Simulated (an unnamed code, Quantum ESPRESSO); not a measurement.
# The valence band of LaB6 as photoemission sees it, part 2 of 3

Aim: the valence spectrum of LaB6 from He I to hard X-rays, and which orbitals make each feature.

The unnamed code and Quantum ESPRESSO 7.5; DFT, PBEsol, plane-wave PAW, default files, scalar-relativistic (the session's first sound run).

So far. Step 2 (Self-consistent run, DOS and bands): The DOS rests on a finite mesh, so a small value at the Fermi level is uncertain. At the Fermi level the DOS is 0.86 states/eV a cell, and on the broadened curves B 2p holds 45 % of the total there.

## Step 3: With spin–orbit coupling

This step: DFT, PBEsol, plane-wave PAW, default files, with spin-orbit coupling (unnamed code).

Spin–orbit coupling splits and shifts levels of heavy atoms, so the bands are solved again with spinors.

The input, input.yaml:

```yaml
crystal:
  lattice:
    - [4.157, 0.0, 0.0]
    - [0.0, 4.157, 0.0]
    - [0.0, 0.0, 4.157]
  atoms:
    - { symbol: La, position: [0.0, 0.0, 0.0] }
    - { symbol: B, position: [0.5, 0.5, 0.8025] }
    - { symbol: B, position: [0.5, 0.5, 0.1975] }
    - { symbol: B, position: [0.5, 0.8025, 0.5] }
    - { symbol: B, position: [0.8025, 0.5, 0.5] }
    - { symbol: B, position: [0.5, 0.1975, 0.5] }
    - { symbol: B, position: [0.1975, 0.5, 0.5] }
kpoints:
  mp_grid: { grid: [8, 8, 8] }
  band_path:
    path:
      - [[0.0, 0.0, 0.0], [0.0, 0.5, 0.0], [0.5, 0.5, 0.0], [0.0, 0.0, 0.0], [0.5, 0.5, 0.5], [0.0, 0.5, 0.0]]
      - [[0.5, 0.5, 0.5], [0.5, 0.5, 0.0]]
    npoints: 15
scf:
  occupations: { method: fermi_dirac, width: 0.05 }
  n_extra_bands: 36
hamiltonian:
  xc: pbesol
  pseudopotentials: { kind: paw_fr }
output:
  forces: true
  stress: true
  dos:
    projected: true
    de: 0.05
    e_range: [-28, 12]
    nscf_kmesh: { grid: [14, 14, 14] }
    method: { smearing: { sigma: 0.08, scheme: gaussian } }
  fatbands: true
magnetization:
  noncollinear: true
  spin_orbit: true
```

The run is started by

```sh
> dft run input.yaml --threads 2 --pin off --max-ram 6144MiB --backend cpu --events-out ev --progress --plain --runs-dir out
```

Wall time 2.3 min (2 threads of Arm Neoverse V2, shared host); peak memory 0.82 GiB; 4.6 min of CPU time.

Numbers from this step:

```yaml
free_energy: -7086.4172 eV
energy_at_zero_smearing: -7086.4139 eV
smearing_term_ts: 0.006642 eV
pressure: -3.838 GPa
share_of_occupied_states_in_no_projected_shell: 0.0028 of the occupied states in the window
dos_at_the_fermi_level: 0.9961 states/eV/cell
```

The electronic bands at the labelled points (eV, zero at the Fermi level; # counts the bands kept):

```
          point    #19    #20   #21   #22   #23   #24   #25   #26
              Γ   0.17   0.17  0.19  0.19  0.19  0.19  1.49  1.49
0.47 of the way  -1.37  -1.37  1.22  1.22  1.25  1.25  1.59  1.59
              X  -1.33  -1.33  1.47  1.47  1.56  1.56  1.60  1.60
0.47 of the way  -0.97  -0.97  1.10  1.10  1.83  1.83  1.91  1.91
              M   0.98   0.98  1.06  1.06  1.87  1.87  1.94  1.94
0.47 of the way  -0.05  -0.05  0.14  0.14  1.79  1.79  1.84  1.84
              Γ   0.17   0.17  0.19  0.19  0.19  0.19  1.49  1.49
0.47 of the way   0.96   0.96  0.99  0.99  1.05  1.05  1.90  1.90
              R   1.49   1.49  1.66  1.66  1.66  1.66  1.80  1.80
0.53 of the way   0.19   0.19  1.53  1.53  1.64  1.64  1.88  1.88
              X  -1.33  -1.33  1.47  1.47  1.56  1.56  1.60  1.60
      jump to R   1.49   1.49  1.66  1.66  1.66  1.66  1.80  1.80
0.53 of the way   1.39   1.39  1.45  1.45  1.76  1.76  1.84  1.84
              M   0.98   0.98  1.06  1.06  1.87  1.87  1.94  1.94
```

Of the projections kept (La s, La p, La d, La f, B s, B p, not projected), the largest for each band there; the rest of the weight can lie on other orbitals:

| point | #19 | #20 | #21 | #22 | #23 | #24 | #25 | #26 |
| --- | --- | --- | --- | --- | --- | --- | --- | --- |
| Γ | B p 0.57 | B p 0.57 | B p 0.58 | B p 0.58 | B p 0.58 | B p 0.58 | La d 0.81 | La d 0.81 |
| X | B p 0.89 | B p 0.89 | La f 0.94 | La f 0.94 | La d 0.43 | La d 0.43 | B p 0.44 | B p 0.44 |
| M | La f 0.60 | La f 0.60 | La f 0.62 | La f 0.62 | La f 0.96 | La f 0.96 | La f 0.98 | La f 0.98 |
| Γ | B p 0.57 | B p 0.57 | B p 0.58 | B p 0.58 | B p 0.58 | B p 0.58 | La d 0.81 | La d 0.81 |
| R | La f 0.90 | La f 0.90 | La f 0.98 | La f 0.98 | La f 0.98 | La f 0.98 | La f 0.94 | La f 0.94 |
| X | B p 0.89 | B p 0.89 | La f 0.94 | La f 0.94 | La d 0.43 | La d 0.43 | B p 0.44 | B p 0.44 |

The two runs compared:

```
                               quantity  this run  base run  difference
DOS at the Fermi level (states/eV/cell)    0.9961     0.863       0.133
```

Of the bands kept, 2 cross the Fermi level on this path (spinor bands, one electron each).

## Step 4: With a Hubbard U

This step: DFT, PBEsol+U, plane-wave PAW, default files, scalar-relativistic (unnamed code).

Semilocal functionals spread d and f electrons too much; a Hubbard U localises them.

input.yaml: that of step 3 with these lines changed.

```diff
@@ -22,6 +22,7 @@
   occupations: { method: fermi_dirac, width: 0.05 }
-  n_extra_bands: 36
+  n_extra_bands: 18
 hamiltonian:
   xc: pbesol
-  pseudopotentials: { kind: paw_fr }
+  pseudopotentials: { kind: paw }
+  hubbard: [{ species: La, l: f, u_eff: 6 }]
 output:
@@ -34,6 +35,2 @@
     nscf_kmesh: { grid: [14, 14, 14] }
-    method: { smearing: { sigma: 0.08, scheme: gaussian } }
   fatbands: true
-magnetization:
-  noncollinear: true
-  spin_orbit: true
```

Run time: 11 s. Hardware: 2 threads; peak memory 0.53 GiB.

This step gave:

| Property | Result |
| --- | --- |
| free energy | -7080.6483 eV |
| energy at zero smearing | -7080.6456 eV |
| smearing term TS | 0.005391 eV |
| Fermi energy | 12.15 eV |
| pressure | -2.511 GPa |
| DOS at the Fermi level | 0.7575 states/eV/cell |

The electronic bands at the labelled points (eV, zero at the Fermi level; # counts the bands kept):

```csv
point,#6,#7,#8,#9,#10,#11,#12,#13
Γ,-7.15,-1.92,-1.92,-1.92,0.62,0.62,0.62,1.15
0.47 of the way,-5.02,-2.87,-2.87,-1.69,-1.52,1.73,1.73,1.73
X,-3.48,-3.48,-3.31,-2.79,-1.33,1.32,1.32,2.05
0.47 of the way,-4.72,-4.04,-3.14,-3.03,-1.11,1.43,3.15,3.19
M,-4.59,-4.59,-2.95,-2.95,1.68,1.68,2.45,2.94
0.47 of the way,-4.51,-4.35,-3.80,-2.56,0.03,0.03,2.61,2.65
Γ,-7.15,-1.92,-1.92,-1.92,0.62,0.62,0.62,1.15
0.47 of the way,-4.55,-4.17,-4.17,-3.31,1.09,1.09,1.74,3.00
R,-4.86,-2.46,-2.46,-2.46,3.11,3.56,3.56,3.56
0.53 of the way,-4.61,-4.26,-3.41,-2.83,0.21,2.03,2.90,3.20
X,-3.48,-3.48,-3.31,-2.79,-1.33,1.32,1.32,2.05
jump to R,-4.86,-2.46,-2.46,-2.46,3.11,3.56,3.56,3.56
0.53 of the way,-4.78,-4.35,-2.62,-2.62,2.46,2.46,2.88,3.13
M,-4.59,-4.59,-2.95,-2.95,1.68,1.68,2.45,2.94
```

Of the projections kept (La s, La p, La d, La f, B s, B p, not projected), the largest for each band there; the rest of the weight can lie on other orbitals:

```
point        #6        #7        #8         #9        #10        #11        #12        #13
    Γ  B p 0.50  B p 0.79  B p 0.79   B p 0.79   B p 0.82   B p 0.82   B p 0.82  La d 0.81
    X  B p 0.94  B p 0.94  B p 0.93  La d 0.61   B p 0.95  La d 0.45  La d 0.45  La d 0.98
    M  B p 0.77  B p 0.77  B p 0.97   B p 0.97   B p 0.68   B p 0.68  La d 0.87  La d 0.75
    Γ  B p 0.50  B p 0.79  B p 0.79   B p 0.79   B p 0.82   B p 0.82   B p 0.82  La d 0.81
    R  B p 0.88  B p 0.99  B p 0.99   B p 0.99  La f 0.69  La f 0.88  La f 0.88  La f 0.88
    X  B p 0.94  B p 0.94  B p 0.93  La d 0.61   B p 0.95  La d 0.45  La d 0.45  La d 0.98
```

Simulated valence spectra by photon energy, shown to 13 eV, since a deeper line would dwarf them at some energies; the 100 % can be that line's tail at the edge; this run's widths, added to any smearing of the DOS itself: Gaussian 0.3 eV, Lorentzian 0.1 eV. The intensity by binding energy, zero at the Fermi level; values in % of the maximum within 13 eV:

| binding energy (eV) | 21.2 eV | 150 eV | 1486.7 eV | 5414.7 eV | 5950 eV |
| --- | --- | --- | --- | --- | --- |
| -1.0 | 0.493 | 0.430 | 0.728 | 0.556 | 0.532 |
| -0.5 | 1.01 | 0.954 | 1.66 | 1.11 | 1.05 |
| 0.0 | 14.1 | 15.3 | 27.3 | 16.1 | 14.9 |
| 0.5 | 22.9 | 22.6 | 43.8 | 26.0 | 24.1 |
| 1.0 | 17.9 | 15.0 | 32.8 | 19.8 | 18.4 |
| 1.5 | 19.2 | 14.9 | 27.2 | 16.3 | 15.1 |
| 2.0 | 25.6 | 19.0 | 21.7 | 12.6 | 11.7 |
| 2.5 | 41.1 | 27.1 | 22.3 | 12.6 | 11.8 |
| 3.0 | 86.8 | 54.5 | 33.3 | 18.2 | 16.9 |
| 3.5 | 91.0 | 57.0 | 49.6 | 29.1 | 27.1 |
| 4.0 | 83.9 | 48.6 | 57.9 | 37.4 | 35.2 |
| 4.5 | 98.7 | 52.2 | 70.3 | 49.5 | 47.1 |
| 5.0 | 70.1 | 42.1 | 47.1 | 39.3 | 38.4 |
| 5.5 | 60.0 | 38.1 | 51.5 | 50.4 | 50.0 |
| 6.0 | 43.2 | 31.9 | 38.2 | 33.1 | 32.5 |
| 6.5 | 36.1 | 31.3 | 30.1 | 20.0 | 19.0 |
| 7.0 | 27.6 | 25.3 | 23.2 | 16.1 | 15.4 |
| 7.5 | 29.8 | 27.7 | 24.3 | 15.7 | 14.9 |
| 8.0 | 40.5 | 42.6 | 34.5 | 22.9 | 21.8 |
| 8.5 | 38.8 | 46.0 | 37.5 | 26.3 | 25.3 |
| 9.0 | 42.7 | 56.0 | 46.5 | 34.7 | 33.6 |
| 9.5 | 55.4 | 77.5 | 70.5 | 63.1 | 62.5 |
| 10.0 | 50.4 | 70.9 | 75.3 | 82.2 | 82.8 |
| 10.5 | 10.9 | 15.8 | 20.0 | 29.0 | 29.8 |
| 11.0 | 1.34 | 1.93 | 2.76 | 3.71 | 3.76 |
| 11.5 | - | 0.955 | 1.74 | 2.45 | 2.47 |
| 12.0 | - | 0.722 | 1.64 | 2.44 | 2.45 |
| 12.5 | - | 0.665 | 1.77 | 2.72 | 2.74 |

Maxima picked by a test of local sharpness, so broad peaks and shoulders can be missing; peaks within 0.45 eV of a curve's cut are left out. Valence peaks, by row:

```
photon energy (eV)  binding energy (eV)  height (% of the maximum within 13 eV)  main shell  its share (%)
              21.2                 9.75                                   71.11        B 2p          59.73
              21.2                  7.8                                   42.44        B 2p          71.45
              21.2                  6.7                                   36.95        B 2p          71.55
              21.2                 5.55                                   60.43        B 2p          76.09
              21.2                  4.4                                     100        B 2p          76.62
              21.2                  3.3                                   97.58        B 2p          85.94
              21.2                 1.85                                   26.19        B 2p          70.49
              21.2                  0.3                                    24.5       La 5d          61.55
               150                 17.4                                   281.2       La 5p          95.61
               150                14.75                                   113.6        B 2s          79.88
               150                 9.75                                     100        B 2s          76.08
               150                  7.9                                   42.84        B 2s          66.09
               150                  6.7                                   32.67        B 2s          58.47
               150                 5.55                                   38.38        B 2p          39.94
               150                 4.25                                   56.45        B 2p          45.13
               150                  3.3                                   61.71        B 2p           45.3
               150                 0.25                                   25.61       La 4f          74.19
              1487                 17.4                                    2616       La 5p           99.6
              1487                14.75                                   81.03        B 2s          61.29
              1487                  9.8                                     100        B 2s          41.64
              1487                  7.9                                   34.83       La 5d          44.68
              1487                 5.55                                    52.6       La 5d          59.14
              1487                  4.4                                   71.85       La 5d          77.96
              1487                  3.5                                   49.82       La 5d          72.86
              1487                  2.3                                   24.07       La 5d          78.37
              1487                  0.3                                   47.34       La 5d          86.23
              5415                 17.4                                    4639       La 5p          99.79
              5415                 14.8                                   63.15        B 2s          39.66
              5415                  9.8                                     100       La 5s          47.51
              5415                 5.55                                   51.42       La 5s          46.15
              5415                 4.45                                   49.89       La 5d          72.45
              5415                  2.3                                   13.92       La 5d          87.52
              5415                  0.3                                   27.91       La 5d          94.47
              5950                 17.4                                    4689       La 5p          99.79
              5950                 14.8                                    61.6        B 2s          38.24
              5950                  9.8                                     100       La 5s          49.95
              5950                 5.55                                   51.04       La 5s          48.89
              5950                 4.45                                   47.39       La 5d          70.75
              5950                  2.3                                   12.95       La 5d          87.33
              5950                  0.3                                   25.88       La 5d          94.55
```

Spectra as before, but with a recipe of its own (widths, and in some runs the light), which changes peak heights and what is resolved: Gaussian 0.3 eV, Lorentzian 0.1 eV plus 0 times the binding energy, unpolarised light, analyser at 60°, Fermi edge at 20 K; some photon energies differ too.

Side by side:

```
                               quantity  this run  base run  difference
DOS at the Fermi level (states/eV/cell)    0.7575     0.863      -0.106
```

## Step 5: With LDA

This step: DFT, LDA, plane-wave PAW, default files, scalar-relativistic (unnamed code).

The run is repeated with LDA on the same cell, to see how much the levels hang on the functional.

input.yaml: that of step 4 with these lines changed.

```diff
@@ -24,5 +24,4 @@
 hamiltonian:
-  xc: pbesol
+  xc: lda
   pseudopotentials: { kind: paw }
-  hubbard: [{ species: La, l: f, u_eff: 6 }]
 output:
```

It took 9.5 s on 2 threads; peak memory 0.39 GiB; 19 s of CPU time.

Numbers from this step:

| Quantity | Value |
| --- | --- |
| free energy | -6978.6918 eV |
| energy at zero smearing | -6978.6884 eV |
| smearing term TS | 0.006836 eV |
| Fermi energy | 11.73 eV |
| pressure | -7.965 GPa |
| share of occupied states in no projected shell | 0.003 of the occupied states in the window |
| DOS at the Fermi level | 0.8802 states/eV/cell |

The electronic bands at the labelled points (eV, zero at the Fermi level; # counts the bands kept):

```
          point     #6     #7     #8     #9    #10   #11   #12   #13
              Γ  -6.88  -1.72  -1.72  -1.72   0.16  0.16  0.16  1.51
0.47 of the way  -4.84  -2.73  -2.73  -1.56  -1.35  1.19  1.19  1.52
              X  -3.36  -3.36  -3.17  -2.48  -1.34  1.41  1.60  1.60
0.47 of the way  -4.57  -3.86  -3.01  -2.88  -0.95  1.07  1.84  1.85
              M  -4.37  -4.37  -2.86  -2.86   0.98  0.98  1.86  1.89
0.47 of the way  -4.29  -4.19  -3.60  -2.45  -0.04  0.14  1.75  1.76
              Γ  -6.88  -1.72  -1.72  -1.72   0.16  0.16  0.16  1.51
0.47 of the way  -4.39  -3.94  -3.94  -3.19   0.92  0.99  0.99  1.78
              R  -4.62  -2.34  -2.34  -2.34   1.45  1.67  1.67  1.67
0.53 of the way  -4.38  -4.11  -3.26  -2.72   0.18  1.47  1.60  1.76
              X  -3.36  -3.36  -3.17  -2.48  -1.34  1.41  1.60  1.60
      jump to R  -4.62  -2.34  -2.34  -2.34   1.45  1.67  1.67  1.67
0.53 of the way  -4.55  -4.20  -2.52  -2.52   1.36  1.36  1.75  1.76
              M  -4.37  -4.37  -2.86  -2.86   0.98  0.98  1.86  1.89
```

Of the projections kept (La s, La p, La d, La f, B s, B p, not projected), the largest for each band there; the rest of the weight can lie on other orbitals:

| point | #6 | #7 | #8 | #9 | #10 | #11 | #12 | #13 |
| --- | --- | --- | --- | --- | --- | --- | --- | --- |
| Γ | B p 0.50 | B p 0.81 | B p 0.81 | B p 0.81 | B p 0.56 | B p 0.56 | B p 0.56 | La d 0.81 |
| X | B p 0.92 | B p 0.92 | B p 0.94 | La d 0.59 | B p 0.89 | La f 0.95 | B p 0.44 | B p 0.44 |
| M | B p 0.79 | B p 0.79 | B p 0.96 | B p 0.96 | La f 0.64 | La f 0.64 | La f 1.00 | La f 0.97 |
| Γ | B p 0.50 | B p 0.81 | B p 0.81 | B p 0.81 | B p 0.56 | B p 0.56 | B p 0.56 | La d 0.81 |
| R | B p 0.88 | B p 0.99 | B p 0.99 | B p 0.99 | La f 0.90 | La f 0.95 | La f 0.95 | La f 0.95 |
| X | B p 0.92 | B p 0.92 | B p 0.94 | La d 0.59 | B p 0.89 | La f 0.95 | B p 0.44 | B p 0.44 |

The DOS has structure finer than the step of the table below, so its rows give means over 1 eV, whole bins alone (the curve runs from -18.9 to 6.58 eV). Peaks (eV: height): total -16.6: 12.4, -14.4: 9.33, 1.9: 38.1; B 2p -14.4: 4.91, -4.3: 3.37, -4.0: 3.64, -3.2: 3.58; B 2s -17.1: 0.537, -14.4: 3.20, -9.5: 1.75, 4.2: 0.452; La 5d 3.4: 3.32, 5.4: 1.66; La 4f 1.9: 36.2.

Table of DOS by E, zero at the Fermi level; means over each step; 7 of 9 lines; values in states/eV/cell:

```csv
E (eV),total,B 2p,B 2s,La 5d,La 4f,La 6p,La 6s
-18,0.00466,4.1e-4,7.8e-4,1.1e-5,0,0,1.3e-5
-17,5.91,0.457,0.188,0.0253,7.2e-4,0,0.0264
-16,0.0846,0.00117,1.6e-5,4.3e-5,0,0,9.7e-6
-15,0.778,0.349,0.302,0.0177,4.6e-4,0,0.0240
-14,1.22,0.630,0.424,0.0289,0.00139,0,0.00628
-13,0,0,0,0,0,0,0
-12,0,0,0,0,0,0,0
-11,4.3e-4,2.1e-4,1.5e-4,1.8e-5,0,2.0e-6,2.3e-5
-10,1.32,0.633,0.480,0.0744,0.00226,0.0561,0.0348
-9,2.42,1.20,0.874,0.138,0.00907,0.134,0.0263
-8,1.72,1.03,0.504,0.0968,0.00768,0.0670,0.00804
-7,1.12,0.744,0.258,0.0763,0.00507,0.0248,0.0104
-6,1.51,1.08,0.257,0.128,0.0109,0.0142,0.0115
-5,2.42,1.92,0.188,0.178,0.0205,0.0641,0.0170
-4,3.33,2.73,0.146,0.327,0.0401,0.0642,0.00396
-3,3.32,2.94,0.108,0.166,0.0671,0.0180,0.00715
-2,0.944,0.771,0.0159,0.109,0.0394,0.00355,0.00171
-1,0.493,0.249,0.00519,0.184,0.0499,2.8e-4,0.00105
0,0.939,0.411,0.0117,0.272,0.226,0.00160,0.00279
1,2.79,0.692,0.0445,0.339,1.65,0.00557,0.00503
2,12.2,0.609,0.103,0.674,10.7,0.00145,0.00624
3,4.08,0.850,0.263,2.08,0.774,0.00357,0.0342
4,3.94,1.08,0.311,2.22,0.187,0.00584,0.0474
5,2.91,1.18,0.249,1.12,0.0722,0.00516,0.173
6,3.00,1.51,0.257,0.774,0.0332,0.00511,0.255
```

The two runs compared:

```csv
quantity,this run,base run,difference
DOS at the Fermi level (states/eV/cell),0.8802,0.863,0.0172
```

(Continued in part 3 of 3.)

[Logs are printed without paths, hosts, clocks, repeated set-up lines and the standing remarks that a program may print on its own settings, such as how far it seeks lower states.]

[Hosts, paths, dates, database ids (printed as entryN), source tags and the programs' standing remarks are cut or masked in the printed files.]

[Maps of the electrostatic potential energy from the unnamed code leave out the sawtooth potential of an applied field or a dipole correction, so their vacuum need not be flat; work functions include it.]

[Peak lists hold at most the 14 tallest peaks of each spectrum; further lines can be left out.]
